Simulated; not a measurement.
# GdTiO3: which magnetic order is lowest, part 5 of 5

A self-consistent run ends on one state, which hangs on the start. Several orders of GdTiO3 are therefore started and their energies compared.

Plane-wave spin-polarised DFT; first run at PBEsol with U = 6 eV on Gd f and U = 3 eV on Ti d; each input names its own settings.

So far, largest site moment (μB): step 2 (run 1 (ferro ++++++++)) 6.85; step 3 (run 2 (antiferro ++−−+−−+)) 6.86; step 4 (run 3 (antiferro q=(1/2,0,0) +−+−−+−++−+−+−−+)) 6.87; step 5 (start 4: antiferro q=(0,1/2,0) +−+−+−−++−−+−+−+) 6.87.

In doubt: couplings from runs with rigid moments are approximate, which bears on exchange couplings and what follows from them.

### 6. Order 5, typed as antiferro q=(0,0,1/2) +−+−+−−++−+−+−−+

Level of this step: PBEsol with U = 6 eV on Gd f and U = 3 eV on Ti d; plane-wave spin-polarised DFT, collinear, default PAW files, self-consistent single point.

To compare like with like, the orbital state of the lowest run so far is carried over.

This order needs a doubled cell of 40 atoms.

This run holds the same structure in another cell (b 15.493 → 7.747 Å, c 5.412 → 10.824 Å).

The input, input.yaml:

```yaml
crystal:
  lattice:
    - [5.706203, 0.0, 0.0]
    - [0.0, 7.746719, 0.0]
    - [0.0, 0.0, 10.823858]
  atoms:
    - { symbol: Gd, position: [0.069117, 0.25, 0.4908225], spin: 7.0 }
    - { symbol: Gd, position: [0.069117, 0.25, 0.9908225], spin: -7.0 }
    - { symbol: Gd, position: [0.430883, 0.75, 0.2408225], spin: 7.0 }
    - { symbol: Gd, position: [0.430883, 0.75, 0.7408225], spin: -7.0 }
    - { symbol: Gd, position: [0.569117, 0.25, 0.2591775], spin: 7.0 }
    - { symbol: Gd, position: [0.569117, 0.25, 0.7591775], spin: -7.0 }
    - { symbol: Gd, position: [0.930883, 0.75, 0.0091775], spin: -7.0 }
    - { symbol: Gd, position: [0.930883, 0.75, 0.5091775], spin: 7.0 }
    - { symbol: Ti, position: [0.5, 0.0, 0.0], spin: 1.0 }
    - { symbol: Ti, position: [0.5, 0.0, 0.5], spin: -1.0 }
    - { symbol: Ti, position: [0.0, 0.0, 0.25], spin: 1.0 }
    - { symbol: Ti, position: [0.0, 0.0, 0.75], spin: -1.0 }
    - { symbol: Ti, position: [0.0, 0.5, 0.25], spin: 1.0 }
    - { symbol: Ti, position: [0.0, 0.5, 0.75], spin: -1.0 }
    - { symbol: Ti, position: [0.5, 0.5, 0.0], spin: -1.0 }
    - { symbol: Ti, position: [0.5, 0.5, 0.5], spin: 1.0 }
    - { symbol: O, position: [0.467661, 0.25, 0.052633] }
    - { symbol: O, position: [0.467661, 0.25, 0.552633] }
    - { symbol: O, position: [0.032339, 0.75, 0.302633] }
    - { symbol: O, position: [0.032339, 0.75, 0.802633] }
    - { symbol: O, position: [0.967661, 0.25, 0.197367] }
    - { symbol: O, position: [0.967661, 0.25, 0.697367] }
    - { symbol: O, position: [0.532339, 0.75, 0.447367] }
    - { symbol: O, position: [0.532339, 0.75, 0.947367] }
    - { symbol: O, position: [0.299992, 0.052618, 0.347336] }
    - { symbol: O, position: [0.299992, 0.052618, 0.847336] }
    - { symbol: O, position: [0.200008, 0.947382, 0.097336] }
    - { symbol: O, position: [0.200008, 0.947382, 0.597336] }
    - { symbol: O, position: [0.799992, 0.447382, 0.402664] }
    - { symbol: O, position: [0.799992, 0.447382, 0.902664] }
    - { symbol: O, position: [0.700008, 0.552618, 0.152664] }
    - { symbol: O, position: [0.700008, 0.552618, 0.652664] }
    - { symbol: O, position: [0.700008, 0.947382, 0.152664] }
    - { symbol: O, position: [0.700008, 0.947382, 0.652664] }
    - { symbol: O, position: [0.799992, 0.052618, 0.402664] }
    - { symbol: O, position: [0.799992, 0.052618, 0.902664] }
    - { symbol: O, position: [0.200008, 0.552618, 0.097336] }
    - { symbol: O, position: [0.200008, 0.552618, 0.597336] }
    - { symbol: O, position: [0.299992, 0.447382, 0.347336] }
    - { symbol: O, position: [0.299992, 0.447382, 0.847336] }
magnetization:
  spin_polarized: true
kpoints:
  mp_grid: { grid: [6, 4, 3] }
hamiltonian:
  xc: pbesol
  hubbard:
    occupation_matrices:
      a0_more:
        matrix:
          - [0.998, 0.0, 0.0, 0.0, 0.0, 0.0, 0.0]
          - [0.0, 0.998, 0.0, 0.0, 0.0, 0.0, 0.0]
          - [0.0, 0.0, 0.998, 0.0, 0.0, 0.0, 0.0]
          - [0.0, 0.0, 0.0, 0.998, 0.0, 0.0, 0.0]
          - [0.0, 0.0, 0.0, 0.0, 0.998, 0.0, 0.0]
          - [0.0, 0.0, 0.0, 0.0, 0.0, 0.998, 0.0]
          - [0.0, 0.0, 0.0, 0.0, 0.0, 0.0, 0.998]
      a0_less:
        matrix:
          - [0.0095, 0.0004, 0.0, -0.0007, 0.0, -0.0005, 0.0]
          - [0.0004, 0.0075, 0.0, 0.0017, 0.0, 0.0002, 0.0]
          - [0.0, 0.0, 0.0061, 0.0, 0.0014, 0.0, -0.0024]
          - [-0.0007, 0.0017, 0.0, 0.0059, 0.0, -0.0025, 0.0]
          - [0.0, 0.0, 0.0014, 0.0, 0.0087, 0.0, -0.002]
          - [-0.0005, 0.0002, 0.0, -0.0025, 0.0, 0.0076, 0.0]
          - [0.0, 0.0, -0.0024, 0.0, -0.002, 0.0, 0.008]
      a1_more:
        matrix:
          - [0.998, 0.0, 0.0, 0.0, 0.0, 0.0, 0.0]
          - [0.0, 0.998, 0.0, 0.0, 0.0, 0.0, 0.0]
          - [0.0, 0.0, 0.998, 0.0, 0.0, 0.0, 0.0]
          - [0.0, 0.0, 0.0, 0.998, 0.0, 0.0, 0.0]
          - [0.0, 0.0, 0.0, 0.0, 0.998, 0.0, 0.0]
          - [0.0, 0.0, 0.0, 0.0, 0.0, 0.998, 0.0]
          - [0.0, 0.0, 0.0, 0.0, 0.0, 0.0, 0.998]
      a1_less:
        matrix:
          - [0.0095, -0.0004, 0.0, -0.0007, 0.0, 0.0005, 0.0]
          - [-0.0004, 0.0075, 0.0, -0.0017, 0.0, 0.0002, 0.0]
          - [0.0, 0.0, 0.0061, 0.0, -0.0014, 0.0, -0.0024]
          - [-0.0007, -0.0017, 0.0, 0.0059, 0.0, 0.0025, 0.0]
          - [0.0, 0.0, -0.0014, 0.0, 0.0087, 0.0, 0.002]
          - [0.0005, 0.0002, 0.0, 0.0025, 0.0, 0.0076, 0.0]
          - [0.0, 0.0, -0.0024, 0.0, 0.002, 0.0, 0.008]
      a2_more:
        matrix:
          - [0.998, 0.0, 0.0, 0.0, 0.0, 0.0, 0.0]
          - [0.0, 0.998, 0.0, 0.0, 0.0, 0.0, 0.0]
          - [0.0, 0.0, 0.998, 0.0, 0.0, 0.0, 0.0]
          - [0.0, 0.0, 0.0, 0.998, 0.0, 0.0, 0.0]
          - [0.0, 0.0, 0.0, 0.0, 0.998, 0.0, 0.0]
          - [0.0, 0.0, 0.0, 0.0, 0.0, 0.998, 0.0]
          - [0.0, 0.0, 0.0, 0.0, 0.0, 0.0, 0.998]
      a2_less:
        matrix:
          - [0.0095, -0.0004, 0.0, -0.0007, 0.0, 0.0005, 0.0]
          - [-0.0004, 0.0075, 0.0, -0.0017, 0.0, 0.0002, 0.0]
          - [0.0, 0.0, 0.0061, 0.0, -0.0014, 0.0, -0.0024]
          - [-0.0007, -0.0017, 0.0, 0.0059, 0.0, 0.0025, 0.0]
          - [0.0, 0.0, -0.0014, 0.0, 0.0087, 0.0, 0.002]
          - [0.0005, 0.0002, 0.0, 0.0025, 0.0, 0.0076, 0.0]
          - [0.0, 0.0, -0.0024, 0.0, 0.002, 0.0, 0.008]
      a3_more:
        matrix:
          - [0.998, 0.0, 0.0, 0.0, 0.0, 0.0, 0.0]
          - [0.0, 0.998, 0.0, 0.0, 0.0, 0.0, 0.0]
          - [0.0, 0.0, 0.998, 0.0, 0.0, 0.0, 0.0]
          - [0.0, 0.0, 0.0, 0.998, 0.0, 0.0, 0.0]
          - [0.0, 0.0, 0.0, 0.0, 0.998, 0.0, 0.0]
          - [0.0, 0.0, 0.0, 0.0, 0.0, 0.998, 0.0]
          - [0.0, 0.0, 0.0, 0.0, 0.0, 0.0, 0.998]
      a3_less:
        matrix:
          - [0.0095, 0.0004, 0.0, -0.0007, 0.0, -0.0005, 0.0]
          - [0.0004, 0.0075, 0.0, 0.0017, 0.0, 0.0002, 0.0]
          - [0.0, 0.0, 0.0061, 0.0, 0.0014, 0.0, -0.0024]
          - [-0.0007, 0.0017, 0.0, 0.0059, 0.0, -0.0025, 0.0]
          - [0.0, 0.0, 0.0014, 0.0, 0.0087, 0.0, -0.002]
          - [-0.0005, 0.0002, 0.0, -0.0025, 0.0, 0.0076, 0.0]
          - [0.0, 0.0, -0.0024, 0.0, -0.002, 0.0, 0.008]
      a4_more:
        matrix:
          - [0.2722, -0.0012, 0.1619, -0.1316, 0.1746]
          - [-0.0012, 0.2205, 0.0437, -0.0355, 0.0695]
          - [0.1619, 0.0437, 0.3395, -0.171, 0.2154]
          - [-0.1316, -0.0355, -0.171, 0.4344, -0.2383]
          - [0.1746, 0.0695, 0.2154, -0.2383, 0.3785]
      a4_less:
        matrix:
          - [0.1279, -0.0389, 0.0189, 0.0327, -0.0016]
          - [-0.0389, 0.188, -0.0062, 0.0134, 0.0246]
          - [0.0189, -0.0062, 0.1202, 0.0468, 0.0009]
          - [0.0327, 0.0134, 0.0468, 0.1734, 0.016]
          - [-0.0016, 0.0246, 0.0009, 0.016, 0.1047]
      a5_more:
        matrix:
          - [0.2722, 0.0012, -0.1619, -0.1316, 0.1746]
          - [0.0012, 0.2205, 0.0437, 0.0355, -0.0695]
          - [-0.1619, 0.0437, 0.3395, 0.171, -0.2154]
          - [-0.1316, 0.0355, 0.171, 0.4344, -0.2383]
          - [0.1746, -0.0695, -0.2154, -0.2383, 0.3785]
      a5_less:
        matrix:
          - [0.1279, 0.0389, -0.0189, 0.0327, -0.0016]
          - [0.0389, 0.188, -0.0062, -0.0134, -0.0246]
          - [-0.0189, -0.0062, 0.1202, -0.0468, -0.0009]
          - [0.0327, -0.0134, -0.0468, 0.1734, 0.016]
          - [-0.0016, -0.0246, -0.0009, 0.016, 0.1047]
      a6_more:
        matrix:
          - [0.2722, 0.0012, 0.1619, -0.1316, -0.1746]
          - [0.0012, 0.2205, -0.0437, 0.0355, 0.0695]
          - [0.1619, -0.0437, 0.3395, -0.171, -0.2154]
          - [-0.1316, 0.0355, -0.171, 0.4344, 0.2383]
          - [-0.1746, 0.0695, -0.2154, 0.2383, 0.3785]
      a6_less:
        matrix:
          - [0.1279, 0.0389, 0.0189, 0.0327, 0.0016]
          - [0.0389, 0.188, 0.0062, -0.0134, 0.0246]
          - [0.0189, 0.0062, 0.1202, 0.0468, -0.0009]
          - [0.0327, -0.0134, 0.0468, 0.1734, -0.016]
          - [0.0016, 0.0246, -0.0009, -0.016, 0.1047]
      a7_more:
        matrix:
          - [0.2722, -0.0012, -0.1619, -0.1316, -0.1746]
          - [-0.0012, 0.2205, -0.0437, -0.0355, -0.0695]
          - [-0.1619, -0.0437, 0.3395, 0.171, 0.2154]
          - [-0.1316, -0.0355, 0.171, 0.4344, 0.2383]
          - [-0.1746, -0.0695, 0.2154, 0.2383, 0.3785]
      a7_less:
        matrix:
          - [0.1279, -0.0389, -0.0189, 0.0327, 0.0016]
          - [-0.0389, 0.188, 0.0062, 0.0134, -0.0246]
          - [-0.0189, 0.0062, 0.1202, -0.0468, 0.0009]
          - [0.0327, 0.0134, -0.0468, 0.1734, -0.016]
          - [0.0016, -0.0246, 0.0009, -0.016, 0.1047]
    sites:
      - { site: 0, l: f, u_eff: 6.0, starting_ns: [{ spin: up, occupation_matrix: a0_more }, { spin: down, occupation_matrix: a0_less }] }
      - { site: 1, l: f, u_eff: 6.0, starting_ns: [{ spin: up, occupation_matrix: a0_less }, { spin: down, occupation_matrix: a0_more }] }
      - { site: 2, l: f, u_eff: 6.0, starting_ns: [{ spin: up, occupation_matrix: a1_more }, { spin: down, occupation_matrix: a1_less }] }
      - { site: 3, l: f, u_eff: 6.0, starting_ns: [{ spin: up, occupation_matrix: a1_less }, { spin: down, occupation_matrix: a1_more }] }
      - { site: 4, l: f, u_eff: 6.0, starting_ns: [{ spin: up, occupation_matrix: a2_more }, { spin: down, occupation_matrix: a2_less }] }
      - { site: 5, l: f, u_eff: 6.0, starting_ns: [{ spin: up, occupation_matrix: a2_less }, { spin: down, occupation_matrix: a2_more }] }
      - { site: 6, l: f, u_eff: 6.0, starting_ns: [{ spin: up, occupation_matrix: a3_less }, { spin: down, occupation_matrix: a3_more }] }
      - { site: 7, l: f, u_eff: 6.0, starting_ns: [{ spin: up, occupation_matrix: a3_more }, { spin: down, occupation_matrix: a3_less }] }
      - { site: 8, l: d, u_eff: 3.0, starting_ns: [{ spin: up, occupation_matrix: a4_more }, { spin: down, occupation_matrix: a4_less }] }
      - { site: 9, l: d, u_eff: 3.0, starting_ns: [{ spin: up, occupation_matrix: a4_less }, { spin: down, occupation_matrix: a4_more }] }
      - { site: 10, l: d, u_eff: 3.0, starting_ns: [{ spin: up, occupation_matrix: a5_more }, { spin: down, occupation_matrix: a5_less }] }
      - { site: 11, l: d, u_eff: 3.0, starting_ns: [{ spin: up, occupation_matrix: a5_less }, { spin: down, occupation_matrix: a5_more }] }
      - { site: 12, l: d, u_eff: 3.0, starting_ns: [{ spin: up, occupation_matrix: a6_more }, { spin: down, occupation_matrix: a6_less }] }
      - { site: 13, l: d, u_eff: 3.0, starting_ns: [{ spin: up, occupation_matrix: a6_less }, { spin: down, occupation_matrix: a6_more }] }
      - { site: 14, l: d, u_eff: 3.0, starting_ns: [{ spin: up, occupation_matrix: a7_less }, { spin: down, occupation_matrix: a7_more }] }
      - { site: 15, l: d, u_eff: 3.0, starting_ns: [{ spin: up, occupation_matrix: a7_more }, { spin: down, occupation_matrix: a7_less }] }
scf:
  occupations: { method: fermi_dirac, width: 0.02 }
  lower_state_search: "off"
checkpoint:
  write: ground.run
  compress: false
  write_wavefunctions: false
  write_every: 100000
```

Started as:

```sh
$ dft run input.yaml --threads 32 --pin off --max-ram 143360MiB --backend cuda --events-out ev --progress --plain --runs-dir out
```

Numbers of over 12 decimals in the logs are rounded to 6 here.

The log of the run:

```text
[...]
Crystal: 40 atoms, lattice volume = 478.462 Å³
Basis set: ecut = 420 eV, 9335 PW (Γ)
Bands: 269, of which v1, the nominal top of the filled ones, is band 192 counted from 1 (191 counted from 0)
Symmetry: 1 space group operations
[...]
k-points: 38 of 72 (time reversal used)
[...]
Free energy (F): -107125.076722 eV
[...]
Internal energy: -107125.076722 eV  (E = F + TS)
E sigma→0 (E₀):  -107125.076722 eV
Fermi energy:    14.799267 eV
[...]
--- Specified on-site occupations, and those of the state reported ---
  electrons in the specified blocks: 75.1888 specified, 75.2012 found
[...]
and 24 further, of a largest change up to 0.0103
Occupation matrices written to <dir>
[key lines of the parts left out:]
SCF converged after 21 iterations
Magnetization: 0.0000 μB (192.0000 up, 192.0000 down)
```

The job ended after 11 s (1 × NVIDIA GB200 with 32 threads of Arm Neoverse V2, shared host; peak memory 3.2 GiB; 2.4 min of CPU time).

The run ends antiferromagnetic, with moments up to 6.87 μB, 3.54 meV an atom above the first run in free energy.

### 7. Ranking

Lowest of the starts tried; no proof of the ground state; «order kept» is no where a typed moment turned over or fell under 0.15 μB. Ranking, by row:

```csv
typed order,final state,order kept,energy over the lowest (meV an atom),energy (meV a magnetic atom),largest moment (μB),net moment (μB a cell),atoms
ferro ++++++++,ferrimagnetic,no,0,0,6.846,24,20
"antiferro q=(0,1/2,0) +-+-+--++--+-+-+",antiferromagnetic,yes,2.434,6.085,6.866,0,40
antiferro ++--+--+,antiferromagnetic,yes,3.135,7.836,6.861,0,20
"antiferro q=(0,0,1/2) +-+-+--++-+-+--+",antiferromagnetic,yes,3.54,8.849,6.865,0,40
"antiferro q=(1/2,0,0) +-+--+-++-+-+--+",antiferromagnetic,yes,3.838,9.595,6.866,0,40
```

### 8. Results

```json
{
 "lowest state found": "ferrimagnetic (typed ferro ++++++++)",
 "largest site moment in that state": "6.85 μB",
 "net moment a cell in that state": "24 μB",
 "next state": "antiferromagnetic, 6.09 meV a magnetic atom higher"
}
```

In words: Of the runs that finished, the ferrimagnetic state from the start «ferro ++++++++» lies lowest, with moments up to 6.85 μB, 6.1 meV a magnetic atom below the next, an antiferromagnetic state. 1 of 5 starts lost or turned typed moments, so their energies belong to the state reached, not the one typed. The moments on Gd and Ti change by no more than 5 % between the orders, so they keep their size. A coupling run on the lowest state with moments reads a negative rotation (-2.6 meV a cell at q = (0.17, 0.00, 0.00) of its cell, a point of a coarse mesh), so another order, collinear or not, may lie lower; for orders in the ranking the self-consistent energies outweigh this reading.

What this leaves open: Only the starts of this study were tried, which is no proof of the ground state: further patterns and wavevectors are not in the ranking. The cell is a computed entry of a database, at its computed volume; whether it is the phase that this substance takes at low temperature was not checked, so the results belong to this structure alone. The 4f shell is half filled, so it carries no orbital moment to first order.

[Logs and program files are shortened in this print: banners, set-up blocks, solver, clock and traceback lines can be left out without a mark of their own.]

[Logs are printed without paths, hosts, clocks, repeated set-up lines and the standing remarks that a program may print on its own settings, such as how far it seeks lower states.]

[Hosts, paths, dates, database ids (printed as entryN), source tags and the programs' standing remarks are cut or masked in the printed files.]

[Where a cell is said to come from a database of computed structures, the database is the Materials Project.]
